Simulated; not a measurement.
# Charge state 0 of V_B-H2 in BP (F-43m)

One charge state (0) of a complex in BP (F-43m), run in a cell of 64 host atoms with 1 B taken out and 2 H put in.

Program: an electronic-structure code. Level of theory: plane-wave PAW DFT, LDA; relaxation and single points of a defect supercell. Results are calculated unless marked as measured.

## (1) Starting point

The cell holds 65 atoms: 31 B, 32 P and 2 H. Its edges and angles: a = 8.981 Å, b = 8.981 Å, c = 8.981 Å, α = 90.0°, β = 90.0°, γ = 90.0°. It derives from BP (space group F-43m). Nearest the centre at fractional (0.500, 0.500, 0.500): H64 at 0.52 Å, H65 at 0.52 Å, P53 at 1.94 Å, P8 at 1.94 Å, P31 at 1.94 Å, P46 at 1.94 Å, B19 at 3.18 Å, B27 at 3.18 Å.

Known beforehand: the electronic dielectric constant, 9.30, and the static one, 9.45, computed on the host (DFPT, PBEsol, on the LDA cell), and a cell off the functional's own equilibrium shifts the ionic part.

The cell's shortest repeat is 9.0 Å.

The run is spin-polarised, with the moment locked to 1 μB.

## (2) Relaxing the atoms, LDA

Each atom starts 0.05 Å or so off its site in a random direction: a symmetric start keeps its symmetry, and would miss off-centre moves and Jahn–Teller distortions. Forces are taken at the zone centre alone. The electron count is odd, so at least one spin is unpaired; this run locks the moment at 1 μB.

q0_M1.relax_smeared/input.yaml reads:

```yaml
crystal:
  lattice:
    - [8.98063008, 0.0, 0.0]
    - [0.0, 0.0, -8.98063008]
    - [0.0, 8.98063008, 0.0]
  atoms:
    - { symbol: B, position: [0.0, 0.0, 0.0] }
    - { symbol: B, position: [0.0, 0.25, 0.25] }
    - { symbol: B, position: [0.25, 0.0, 0.25] }
    - { symbol: B, position: [0.25, 0.25, 0.0] }
    - { symbol: P, position: [0.125, 0.125, 0.375] }
    - { symbol: P, position: [0.125, 0.375, 0.125] }
    - { symbol: P, position: [0.375, 0.125, 0.125] }
    - { symbol: P, position: [0.375, 0.375, 0.375] }
    - { symbol: B, position: [0.0, 0.0, 0.5] }
    - { symbol: B, position: [0.0, 0.25, 0.75] }
    - { symbol: B, position: [0.25, 0.0, 0.75] }
    - { symbol: B, position: [0.25, 0.25, 0.5] }
    - { symbol: P, position: [0.125, 0.125, 0.875] }
    - { symbol: P, position: [0.125, 0.375, 0.625] }
    - { symbol: P, position: [0.375, 0.125, 0.625] }
    - { symbol: P, position: [0.375, 0.375, 0.875] }
    - { symbol: B, position: [0.0, 0.5, 0.0] }
    - { symbol: B, position: [0.0, 0.75, 0.25] }
    - { symbol: B, position: [0.25, 0.5, 0.25] }
    - { symbol: B, position: [0.25, 0.75, 0.0] }
    - { symbol: P, position: [0.125, 0.625, 0.375] }
    - { symbol: P, position: [0.125, 0.875, 0.125] }
    - { symbol: P, position: [0.375, 0.625, 0.125] }
    - { symbol: P, position: [0.375, 0.875, 0.375] }
    - { symbol: B, position: [0.0, 0.5, 0.5] }
    - { symbol: B, position: [0.0, 0.75, 0.75] }
    - { symbol: B, position: [0.25, 0.5, 0.75] }
    - { symbol: B, position: [0.25, 0.75, 0.5] }
    - { symbol: P, position: [0.125, 0.625, 0.875] }
    - { symbol: P, position: [0.125, 0.875, 0.625] }
    - { symbol: P, position: [0.375, 0.625, 0.625] }
    - { symbol: P, position: [0.375, 0.875, 0.875] }
    - { symbol: B, position: [0.5, 0.0, 0.0] }
    - { symbol: B, position: [0.5, 0.25, 0.25] }
    - { symbol: B, position: [0.75, 0.0, 0.25] }
    - { symbol: B, position: [0.75, 0.25, 0.0] }
    - { symbol: P, position: [0.625, 0.125, 0.375] }
    - { symbol: P, position: [0.625, 0.375, 0.125] }
    - { symbol: P, position: [0.875, 0.125, 0.125] }
    - { symbol: P, position: [0.875, 0.375, 0.375] }
    - { symbol: B, position: [0.5, 0.0, 0.5] }
    - { symbol: B, position: [0.5, 0.25, 0.75] }
    - { symbol: B, position: [0.75, 0.0, 0.75] }
    - { symbol: B, position: [0.75, 0.25, 0.5] }
    - { symbol: P, position: [0.625, 0.125, 0.875] }
    - { symbol: P, position: [0.625, 0.375, 0.625] }
    - { symbol: P, position: [0.875, 0.125, 0.625] }
    - { symbol: P, position: [0.875, 0.375, 0.875] }
    - { symbol: B, position: [0.5, 0.5, 0.0] }
    - { symbol: B, position: [0.5, 0.75, 0.25] }
    - { symbol: B, position: [0.75, 0.5, 0.25] }
    - { symbol: B, position: [0.75, 0.75, 0.0] }
    - { symbol: P, position: [0.625, 0.625, 0.375] }
    - { symbol: P, position: [0.625, 0.875, 0.125] }
    - { symbol: P, position: [0.875, 0.625, 0.125] }
    - { symbol: P, position: [0.875, 0.875, 0.375] }
    - { symbol: B, position: [0.5, 0.75, 0.75] }
    - { symbol: B, position: [0.75, 0.5, 0.75] }
    - { symbol: B, position: [0.75, 0.75, 0.5] }
    - { symbol: P, position: [0.625, 0.625, 0.875] }
    - { symbol: P, position: [0.625, 0.875, 0.625] }
    - { symbol: P, position: [0.875, 0.625, 0.625] }
    - { symbol: P, position: [0.875, 0.875, 0.875] }
    - { symbol: H, position: [0.466325, 0.466325, 0.466325] }
    - { symbol: H, position: [0.466325, 0.533675, 0.533675] }
  host:
    repeats: [2, 2, 2]
    atoms:
      - { symbol: B, position: [0.0, 0.0, 0.0] }
      - { symbol: B, position: [0.0, 0.5, 0.5] }
      # ... 6 more atoms of the perfect host
basis:
  ecutwfc: 420
  xc_grid: 2
hamiltonian:
  xc: lda
kpoints:
  mp_grid: { grid: [1, 1, 1] }
magnetization:
  spin_polarized: true
  initial_magnetization: 1
  spin_locking: { lock_magnetization: hard }
scf:
  occupations: { method: fermi_dirac, width: 0.01 }
  max_iter: 60
output:
  forces: true
  charged_corrections:
    epsilon: 9.3
    static_epsilon: 9.45
    defect_position: [0.5, 0.5, 0.5]
relax:
  f_tol: 0.01
  max_steps: 80
  random_displacement: { amplitude: 0.05, seed: 9892 }
checkpoint:
  write: "../q0_M1.relax_smeared.run"
  compress: false
  write_wavefunctions: true
  write_every: 100000
```

Launch:

```console
$ dft run input.yaml --threads 4 --pin off --max-ram 7536MiB --backend cpu --events-out ev --progress --plain --runs-dir out
```

Numbers of over 12 decimals in the logs are rounded to 6 here.

The log of the run:

```text
[... repeated set-up lines and file paths are left out, and long positions are rounded to six places ...]
Engine: dft, aarch64-unknown-linux-gnu
Pseudopotentials: kind: paw
Pseudopotential: B, paw, valence charge 3, recommended cutoff 420 eV (normal), B.paw
Pseudopotential: P, paw, valence charge 5, recommended cutoff 420 eV (normal), P.paw
Pseudopotential: H, paw, valence charge 1, recommended cutoff 420 eV (normal), H.paw
Functional definition: SPW92
  exchange = slater_x
  correlation = pw_c
Crystal: 65 atoms, lattice volume = 724.303 Å³
Basis set: ecut = 420 eV, 14147 PW (Γ), exchange–correlation on 128×128×128 points (8 copies of the dense FFT grid, shifted against one another)
Bands: 193, of which v1, the nominal top of the filled ones, is band 128 counted from 1 (127 counted from 0)
Symmetry: 1 space group operations
k-points: 1
Non-local potential: B, projectors of the file, l = 0: 2, l = 1: 2, l = 2: 1
Non-local potential: P, projectors of the file, l = 0: 2, l = 1: 2, l = 2: 2
Non-local potential: H, projectors of the file, l = 0: 2, l = 1: 1
PAW form: soft (Blöchl's): semilocal exchange-correlation on the pseudo side does not see the compensation charge
PAW frozen core: B, regenerated for the run's functional, and the local potential with it (the file was generated under x = pbe(κ = 0.804, μ = 0.219515), c = pbe(β = 0.066725))
PAW frozen core: P, regenerated for the run's functional, and the local potential with it (the file was generated under x = pbe(κ = 0.804, μ = 0.219515), c = pbe(β = 0.066725))
PAW one-centre angular grid: B, 110 points (default); XC on 64 Gauss nodes
PAW one-centre angular grid: P, 110 points (default); XC on 64 Gauss nodes
PAW one-centre angular grid: H, 110 points (default); XC on 64 Gauss nodes
Initial density: superposition of atomic densities (chi_scale 0.1, normalization cell)
Starting moments: Σ|m| = 1 μB on 65 of 65 sites
Initial wavefunctions: pseudopotential atomic-orbital guess
Functional: x = slater, c = lda
SCF iter   1: F=—  HF=-27948.354034 eV  |F-HF|=—  |Δ(HF+E_count)|=         —  Δρ=4.91e-2 (↑4.91e-2 ↓4.89e-2)  dr2=7.59e1  dr2_m=4.70e-2  M=1.000 μB ∫|m|=1.008 μB  β_m=0.30  ethr=3.10e-3  ⟨swp⟩=6.5  Hψ=1827  notcnv=0  defer=76
preconditioner: auto → Resta (q_TF=auto, 2.293 Å⁻¹)  ε∞=4.9  [insulator: Δε(μ)=0.457 eV  Ē_g=11.147 eV  σ=0.010 eV  W_gap=1.00  n_scr=146 (ndim 8)  ℏωp=22.0 eV  f_vac=0.000  D(μ)=0.00/eV (n_scr^D=0)  ε∞_Penn≈4.9]
spin=Collinear: Resta preconditioning applied to the charge; magnetization (m = ρ↑ − ρ↓) channel mixes plain (no charge-response kernel on spin).
SCF iter   2: F=—  HF=-27932.323661 eV  |F-HF|=—  |Δ(HF+E_count)|=    1.60e1  Δρ=3.23e-2 (↑3.23e-2 ↓3.21e-2)  dr2=3.13e1  dr2_m=1.83e-2  M=1.000 μB ∫|m|=1.016 μB  β_m=0.56  ethr=3.10e-3  ⟨swp⟩=2.0  Hψ=698  notcnv=0  defer=116
SCF iter   3: F=—  HF=-27920.820190 eV  |F-HF|=—  |Δ(HF+E_count)|=    1.15e1  Δρ=5.72e-3 (↑5.72e-3 ↓5.62e-3)  dr2=9.82e-1  dr2_m=3.65e-4  M=1.000 μB ∫|m|=1.055 μB  β_m=0.70  ethr=3.10e-3  ⟨swp⟩=3.0  Hψ=548  notcnv=0  defer=116
SCF iter   4: F=—  HF=-27920.505756 eV  |F-HF|=—  |Δ(HF+E_count)|=   3.14e-1  Δρ=1.02e-3 (↑9.93e-4 ↓1.02e-3)  dr2=2.51e-2  dr2_m=5.07e-5  M=1.000 μB ∫|m|=1.070 μB  β_m=0.84  ethr=3.85e-4  ⟨swp⟩=3.0  Hψ=714  notcnv=0  defer=116
SCF iter   5: F=—  HF=-27920.507589 eV  |F-HF|=—  |Δ(HF+E_count)|=   1.83e-3  Δρ=2.68e-4 (↑2.38e-4 ↓2.68e-4)  dr2=3.01e-3  dr2_m=1.65e-5  M=1.000 μB ∫|m|=1.072 μB  β_m=0.84  ethr=9.84e-6  ⟨swp⟩=3.0  Hψ=490  notcnv=0  defer=116
SCF iter   6: F=—  HF=-27920.507549 eV  |F-HF|=—  |Δ(HF+E_count)|=   3.93e-5  Δρ=6.97e-5 (↑6.04e-5 ↓6.97e-5)  dr2=1.51e-4  dr2_m=1.54e-6  M=1.000 μB ∫|m|=1.072 μB  β_m=0.86  ethr=1.18e-6  ⟨swp⟩=2.0  Hψ=464  notcnv=0  defer=116
SCF iter   7: F=—  HF=-27920.508177 eV  |F-HF|=—  |Δ(HF+E_count)|=   6.27e-4  Δρ=1.64e-5 (↑1.35e-5 ↓1.64e-5)  dr2=9.42e-6  dr2_m=1.07e-7  M=1.000 μB ∫|m|=1.072 μB  β_m=0.82  ethr=5.90e-8  ⟨swp⟩=3.0  Hψ=633  notcnv=0  defer=116
SCF iter   8: F=-27920.508175 eV  HF=-27920.508176 eV  |F-HF|=3.89e-7  |Δ(HF+E_count)|=   9.34e-7  Δρ=3.90e-6 (↑3.16e-6 ↓3.90e-6)  dr2=6.07e-7  dr2_m=6.16e-9  M=1.000 μB ∫|m|=1.072 μB  ethr=9.80e-10  ⟨swp⟩=4.0  Hψ=993  notcnv=0
SCF 1 converged in 8 iterations: F = -27920.508175 eV  dr2 = 6.07e-7
  greatest PAW one-centre occupation: 0.783 electrons in one spin orbital (limit 2), on the P atom at site 45 (counted from 0), in its partial waves of l = 0
relax step   1: F+E_penalty+E_count = -27920.50817544 eV  Δ(F+E_penalty+E_count) = +0.000e0 eV  max|allowed force component| = 4.879e0 eV/Å  Δτ_max = 0.0000 Å  (8 SCF iters, dr2 threshold 2.50e-6 eV, accepted)
[... the SCF cycles and remarks between the steps are left out from here to the last step ...]
relax step   2: F+E_penalty+E_count = -27923.04294788 eV  Δ(F+E_penalty+E_count) = -2.535e0 eV  max|allowed force component| = 1.972e0 eV/Å  Δτ_max = 0.1956 Å  (5 SCF iters, dr2 threshold 1.00e-4 eV, accepted)
relax step   3: F+E_penalty+E_count = -27923.78511532 eV  Δ(F+E_penalty+E_count) = -7.422e-1 eV  max|allowed force component| = 8.592e-1 eV/Å  Δτ_max = 0.1082 Å  (5 SCF iters, dr2 threshold 1.00e-4 eV, accepted)
relax step   4: F+E_penalty+E_count = -27923.92965714 eV  Δ(F+E_penalty+E_count) = -1.445e-1 eV  max|allowed force component| = 3.890e-1 eV/Å  Δτ_max = 0.1936 Å  (5 SCF iters, dr2 threshold 1.00e-4 eV, accepted)
relax step   5: F+E_penalty+E_count = -27923.94860155 eV  Δ(F+E_penalty+E_count) = -1.894e-2 eV  max|allowed force component| = 3.609e-1 eV/Å  Δτ_max = 0.1085 Å  (4 SCF iters, dr2 threshold 2.87e-5 eV, accepted)
relax step   6: F+E_penalty+E_count = -27923.96126165 eV  Δ(F+E_penalty+E_count) = -1.266e-2 eV  max|allowed force component| = 1.894e-2 eV/Å  Δτ_max = 0.0451 Å  (4 SCF iters, dr2 threshold 2.67e-5 eV, accepted)
relax step   7: F+E_penalty+E_count = -27923.96126192 eV  Δ(F+E_penalty+E_count) = -2.767e-7 eV  max|allowed force component| = 1.886e-2 eV/Å  Δτ_max = 0.0000 Å  (3 SCF iters, accepted)
relax step   8: F+E_penalty+E_count = -27923.96209711 eV  Δ(F+E_penalty+E_count) = -8.352e-4 eV  max|allowed force component| = 1.502e-2 eV/Å  Δτ_max = 0.0347 Å  (5 SCF iters, accepted)
relax step   9: F+E_penalty+E_count = -27923.96129968 eV  Δ(F+E_penalty+E_count) = +7.974e-4 eV  max|allowed force component| = 7.091e-2 eV/Å  Δτ_max = 0.1976 Å  (7 SCF iters, dr2 threshold 1.43e-7 eV, rejected (line search))
relax step  10: F+E_penalty+E_count = -27923.96104761 eV  Δ(F+E_penalty+E_count) = +1.050e-3 eV  max|allowed force component| = 1.004e-1 eV/Å  Δτ_max = 0.0988 Å  (6 SCF iters, rejected (line search))
relax step  11: F+E_penalty+E_count = -27923.96371218 eV  Δ(F+E_penalty+E_count) = -1.615e-3 eV  max|allowed force component| = 1.217e-2 eV/Å  Δτ_max = 0.0494 Å  (7 SCF iters, accepted)
relax step  12: F+E_penalty+E_count = -27923.96497098 eV  Δ(F+E_penalty+E_count) = -1.259e-3 eV  max|allowed force component| = 2.471e-2 eV/Å  Δτ_max = 0.0992 Å  (7 SCF iters, accepted)
relax step  13: F+E_penalty+E_count = -27923.92653901 eV  Δ(F+E_penalty+E_count) = +3.843e-2 eV  max|allowed force component| = 4.734e-1 eV/Å  Δτ_max = 0.0422 Å  (7 SCF iters, dr2 threshold 4.01e-7 eV, rejected (line search))
relax step  14: F+E_penalty+E_count = -27923.96521663 eV  Δ(F+E_penalty+E_count) = -2.456e-4 eV  max|allowed force component| = 2.307e-2 eV/Å  Δτ_max = 0.0205 Å  (7 SCF iters, accepted)
relax step  15: F+E_penalty+E_count = -27923.96528469 eV  Δ(F+E_penalty+E_count) = -6.806e-5 eV  max|allowed force component| = 1.735e-3 eV/Å  Δτ_max = 0.0025 Å  (3 SCF iters, dr2 threshold 4.64e-7 eV, accepted)
iter 1 solved again at ethr=2.57e-11 eV; its pass at ethr=3.10e-3 eV (dr2=6.56e-8 eV) is discarded
SCF iter   1: F=—  HF=-27923.965285 eV  |F-HF|=—  |Δ(HF+E_count)|=         —  Δρ=1.67e-6 (↑1.63e-6 ↓1.67e-6)  dr2=6.59e-8  dr2_m=2.07e-10  M=1.000 μB ∫|m|=1.068 μB  β_m=0.30  ethr=2.57e-11  ⟨swp⟩=1.0  Hψ=1072  notcnv=0  defer=118
SCF iter   2: F=-27923.965285 eV  HF=-27923.965285 eV  |F-HF|=1.41e-8  |Δ(HF+E_count)|=   8.46e-9  Δρ=1.22e-6 (↑1.19e-6 ↓1.22e-6)  dr2=3.43e-8  dr2_m=1.01e-10  M=1.000 μB ∫|m|=1.068 μB  ethr=2.57e-11  ⟨swp⟩=2.5  Hψ=650  notcnv=0
SCF 16 converged in 2 iterations: F = -27923.965285 eV  dr2 = 3.43e-8
relax step  16: F+E_penalty+E_count = -27923.96528469 eV  Δ(F+E_penalty+E_count) = -7.181e-9 eV  max|allowed force component| = 1.745e-3 eV/Å  Δτ_max = 0.0000 Å  (2 SCF iters, accepted)
NSCF: frozen V_eff on 1 k-points
the band table was solved once a step of the walk had ended and its energy, with any forces and stress, was formed, with the checks that follow a solve (2058 applications of the Hamiltonian). They found nothing against the state; [...]
SCF converged after 2 iterations
Magnetization: 1.0000 μB (128.0000 up, 127.0000 down)
Absolute magnetization: 1.0714 μB (∫|ρ↑−ρ↓|, with the PAW one-centre terms)
Spin contamination: 0.0014 ħ² per cell (⟨S²⟩ above its minimum at these occupations)
Per-site moments (μB) at R_I (Å): [(0.00466463, 0.801422), (0.00252829, 0.800263), (0.00367588, 0.801041), [... 62 left out ...]
Free energy (F): -27923.965285 eV
Harris-Foulkes:  -27923.965285 eV  (|F-HF|=1.41e-8)
Internal energy: -27923.965285 eV  (E = F + TS)
E sigma→0 (E₀):  -27923.965285 eV
Fermi energy:    10.087585 (↑ 10.277687, ↓ 9.946409) eV
--- Per-component energies (eV) ---
  E_band       = 732.239276
  E_kinetic    = 3967.658322
  E_local      = -2251.392877  (includes V_loc(G=0)·N_el)
  E_nonlocal   = 1497.482401
  E_hartree    = 558.863546
  E_xc         = -3029.016242
  E_vxc        = -3231.104753  (∫ρ·V_xc dr)
  E_paw        = -19538.430680  (= ΣΔE_a)
  E_vpaw       = -368.127828  (= ΣTr[D̂ρ^β])
  E_aug_tail   = -0.002425  (compensation charges beyond the density's cutoff)
  E_ewald      = -9134.303442
  E_core_change = 5.176111  (= ΣΔE_core)
  E_smearing   = -0.000000  (= −TS)
  E_closure    = 0.000000  (closes the sum)
  Σ components = -27923.965285   (vs F -27923.965285, Δ=0.00e0)
--- Forces (eV/Å), atoms counted from 1 ---
  atom   1  B      0.00020807    -0.00000183    -0.00001200
  atom   2  B      0.00076038     0.00051692    -0.00039405
  [... 5 atoms left out ...]
  atom   8  P      0.00036739    -0.00016931     0.00114212
  [... 10 atoms left out ...]
  atom  19  B      0.00174525     0.00110613    -0.00046403
  [... 7 atoms left out ...]
  atom  27  B      0.00132975    -0.00065474     0.00031808
  [... 3 atoms left out ...]
  atom  31  P      0.00065145     0.00002854    -0.00096577
  [... 10 atoms left out ...]
  atom  42  B      0.00006013     0.00065493     0.00043369
  [... 1 atom left out ...]
  atom  44  B     -0.00098457    -0.00117042    -0.00014050
  [... 1 atom left out ...]
  atom  46  P     -0.00004384    -0.00065263     0.00118168
  [... 6 atoms left out ...]
  atom  53  P      0.00018885     0.00046042    -0.00138249
  [... 10 atoms left out ...]
  atom  64  H     -0.00005020     0.00045666    -0.00102184
  atom  65  H      0.00004628    -0.00062139     0.00117958
  max |Σ_I F_I| component: 4.74e-6 eV/Å
--- Band table (eV) ---
  k-point 0 ↑: bands = ["-6.2806", "-4.8583", "-4.8037", "-4.7932", [... 185 left out ...] "16.0619", "16.0779", "16.1373", "16.1400"]
  k-point 0 ↓: bands = ["-6.2659", "-4.8501", "-4.7911", "-4.7795", [... 185 left out ...] "16.0797", "16.0965", "16.1511", "16.1580"]
--- Relaxed structure (16 steps of the walk, 13 accepted, 0 SCFs on fresh bases) ---
  F+E_penalty+E_count = -27923.96528469 eV   max|allowed force component| = 1.745e-3 eV/Å
  atoms:
    - { symbol: B, position: [0.000274, -0.000299, -0.000249] }
    - { symbol: B, position: [-0.000390, 0.249339, 0.249500] }
    [... 5 atoms left out ...]
    - { symbol: P, position: [0.365945, 0.365354, 0.360180] }
    [... 10 atoms left out ...]
    - { symbol: B, position: [0.245656, 0.499149, 0.244890] }
    [... 7 atoms left out ...]
    - { symbol: B, position: [0.245658, 0.500252, 0.754609] }
    [... 3 atoms left out ...]
    - { symbol: P, position: [0.365944, 0.634050, 0.639324] }
    [... 10 atoms left out ...]
    - { symbol: B, position: [0.500091, 0.250594, 0.749279] }
    [... 1 atom left out ...]
    - { symbol: B, position: [0.752555, 0.247692, 0.499569] }
    [... 1 atom left out ...]
    - { symbol: P, position: [0.634464, 0.368736, 0.629389] }
    [... 6 atoms left out ...]
    - { symbol: P, position: [0.634458, 0.630659, 0.370116] }
    [... 10 atoms left out ...]
    - { symbol: H, position: [0.471194, 0.461752, 0.424839] }
    - { symbol: H, position: [0.471195, 0.537658, 0.574665] }
```

Wall time 73 s (4 threads of Arm Neoverse V1, shared host); peak memory 1.1 GiB; 4.7 min of CPU time.

Relaxation path:

```
step  energy less that of the first step (eV)  largest force component (eV/Å)
   1                                   0.0000                          4.8787
   2                                  -2.5348                          1.9721
   3                                  -3.2769                          0.8592
   4                                  -3.4215                          0.3890
   5                                  -3.4404                          0.3609
   6                                  -3.4531                          0.0189
   7                                  -3.4531                          0.0189
   8                                  -3.4539                          0.0150
   9                                  -3.4531                          0.0709
  10                                  -3.4529                          0.1004
  11                                  -3.4555                          0.0122
  12                                  -3.4568                          0.0247
  13                                  -3.4184                          0.4734
  14                                  -3.4570                          0.0231
  15                                  -3.4571                          0.0017
  16                                  -3.4571                          0.0017
```

Relaxation steps 9, 10, 13 were tried and not accepted.

The atoms that moved most (Å, from the sites as typed, ahead of the random displacement, the mean shift of all atoms taken out):

```csv
atom,dx,dy,dz,length
H65,0.039,0.370,-0.038,0.374
H64,0.039,-0.370,0.038,0.374
P31,-0.086,0.131,-0.084,0.178
P8,-0.086,-0.131,0.084,0.178
P46,0.081,0.042,0.054,0.105
P53,0.081,-0.042,-0.054,0.105
B19,-0.043,-0.044,0.005,0.062
B27,-0.043,0.044,-0.005,0.062
```

The largest force component ends at 0.0017 eV/Å, within the tolerance of 0.01 eV/Å. The energy fell by 3.46 eV, counted from the randomly displaced start.

Neighbours of the ideal centre at the end:

```csv
atom,distance (Å)
H65,0.794
H64,0.800
P53,2.048
P46,2.049
P31,2.113
P8,2.119
B50,3.166
B42,3.167
B28,3.169
B12,3.172
B58,3.187
B51,3.190
B59,3.202
B44,3.206
```

Neighbours of the added atoms: H64: P8 1.41, H65 1.51, P53 2.17 Å; H65: P31 1.41, H64 1.51, P46 2.17 Å.

[end of part 1 of 2]

[Logs are printed without paths, hosts, clocks, repeated set-up lines and the standing remarks that a program may print on its own settings, such as how far it seeks lower states.]

[Hosts, paths, dates, database ids (printed as entryN), source tags and the programs' standing remarks are cut or masked in the printed files.]

[A defect's name tells the site on which it was built; relaxed atoms can leave that site.]

[For some hosts the program warned that the k-mesh of the response run may be too coarse for force constants and the static dielectric constant; such warnings are not shown here.]
